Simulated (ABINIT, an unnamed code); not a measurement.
An input for ABINIT 10.8.3.22 (patched build) (AlN (P6_3/mmc)):

```
acell 3*1.0 Angstrom
rprim 
  3.312115741816 -0.000000000004 0.000000000000
  -1.656057870905 2.868376372688 0.000000000000
  0.000000000000 0.000000000000 4.187563000000
ntypat 2
znucl 13 7
natom 4
typat 1 1 2 2
xred 
  0.333333333333 0.666666666667 0.750000000000
  0.666666666667 0.333333333333 0.250000000000
  0.333333333333 0.666666666667 0.250000000000
  0.666666666667 0.333333333333 0.750000000000
pp_dirpath "pseudos"
pseudos "Al.upf, N.upf"
ecut 36
ngkpt 3 3 4
nshiftk 1
shiftk 0.11 0.21 0.31
kptopt 3
chksymbreak 0
istwfk *1
occopt 1
irdwfk 1
optdriver 99
bs_calctype 1
mbpt_sciss 1.135 eV
bs_loband 3
nband 13
bs_exchange_term 1
bs_coulomb_term 21
bs_coupling 0
bs_algorithm 2
bs_freq_mesh 0 11 0.1 eV
zcut 0.15 eV
ecuteps 3
ecutwfn 18
inclvkb 2
mdf_epsinf 4.66
irdden 1
bs_haydock_niter 300
bs_haydock_tol -0.02 0
indata_prefix "in"
outdata_prefix "out"
tmpdata_prefix "tmp"
```

```sh
abinit run.abi > log
```

How long will it take on 1 MPI rank of Arm Neoverse V1, shared host, and how much memory?

It took 47 s; on shared hardware allow 23 s to 93 s. Peak host memory was 0.14 GiB.

The kernel grows as the square of the matrix size, and full diagonalisation as its cube.

[Paths, hosts, dates, memory and timing lines, banners, echoed tables and standing remarks are left out of the program output.]

[Logs are printed without paths, hosts, clocks, repeated set-up lines and the standing remarks that a program may print on its own settings, such as how far it seeks lower states.]

[Runs of the session that timed out or met a known fault of the program may be left out.]

[Hosts, paths, dates, database ids (printed as entryN), source tags and the programs' standing remarks are cut or masked in the printed files.]

[G0W0 gaps are taken among the corrected bands and points alone; a level outside them can change the order at an edge.]

[Where the unnamed code stands beside ABINIT at settings called matched, ABINIT's density can come from a denser mesh and the files from another edition; pairs whose starting gaps differed by over 0.03 eV were left out, so agreement reads better than it is.]
